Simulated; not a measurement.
# CeO2: electronic free energy of the static lattice less the lowest against volume, fitted and tested on a withheld row

System: CeO2, 1 Ce and 2 O in the cell, space group Fm-3m. From the study “CeO2 (Fm-3m): a volume series of phonon spectra”.

Method: DFT PBE, scalar-relativistic, plane waves, PAW. Settings shared by all rows: cutoff 420 eV, 12×12×12 k-mesh, fixed occupations.

Each row is one run; the cell is scaled evenly and the fractional positions agree within 0.0002.

The table, with one value held back (times on 4 threads of Arm Neoverse V2, shared host):

| volume (Å³/atom) | electronic free energy of the static lattice less the lowest (meV/atom) | time |
| --- | --- | --- |
| 13.188 | 5.40 | 0.82 s |
| 13.392 | 0.10 | 1.1 s |
| 13.8 | 0.00 | 0.76 s |
| 14.004 | ? | 0.76 s |
| 14.276 | 15.27 | 0.79 s |

**Question.** What electronic free energy of the static lattice less the lowest should the row at volume = 14.004 Å³/atom hold? Fit a suitable law to the other rows.

**Law.** Energy against volume follows the Birch–Murnaghan form, which is a polynomial in the Eulerian strain: second order (which fixes B′ at 4), a parabola in t = (V/13.8)^(−2/3) − 1. In symbols, E = c0 + c1 t + c2 t², with electronic free energy of the static lattice less the lowest in meV/atom.

**Fit.** Least squares on 4 rows gives c0 = -0.0078592, c1 = -321.435 and c2 = 16199.3.

| volume (Å³/atom) | t | computed | fit | computed − fit |
| --- | --- | --- | --- | --- |
| 13.188 | 0.030703 | 5.40 | 5.394 | 0.006 |
| 13.392 | 0.020209 | 0.10 | 0.112 | -0.012 |
| 13.8 | 0 | 0.00 | -0.008 | 0.008 |
| 14.276 | -0.022354 | 15.27 | 15.272 | -0.002 |

The slope vanishes at t = 0.009921, so the minimum lies at V = 13.8 × (1 + t)^(−3/2) = 13.6 Å³/atom. There B = V d²E/dV² = (4/9)(1 + t)² (d²E/dt²) / V = 173 GPa.

**Prediction.** At volume = 14.004 Å³/atom, t = -0.0097352, so the law predicts 4.657 meV/atom. The computed value is 4.67 meV/atom, 0.013 above the prediction. The row lies between fitted rows, so this is an interpolation.

[Hosts, paths, dates, database ids (printed as entryN), source tags and the programs' standing remarks are cut or masked in the printed files.]

[A step with changed settings may run another functional than the one named; its input shows which.]
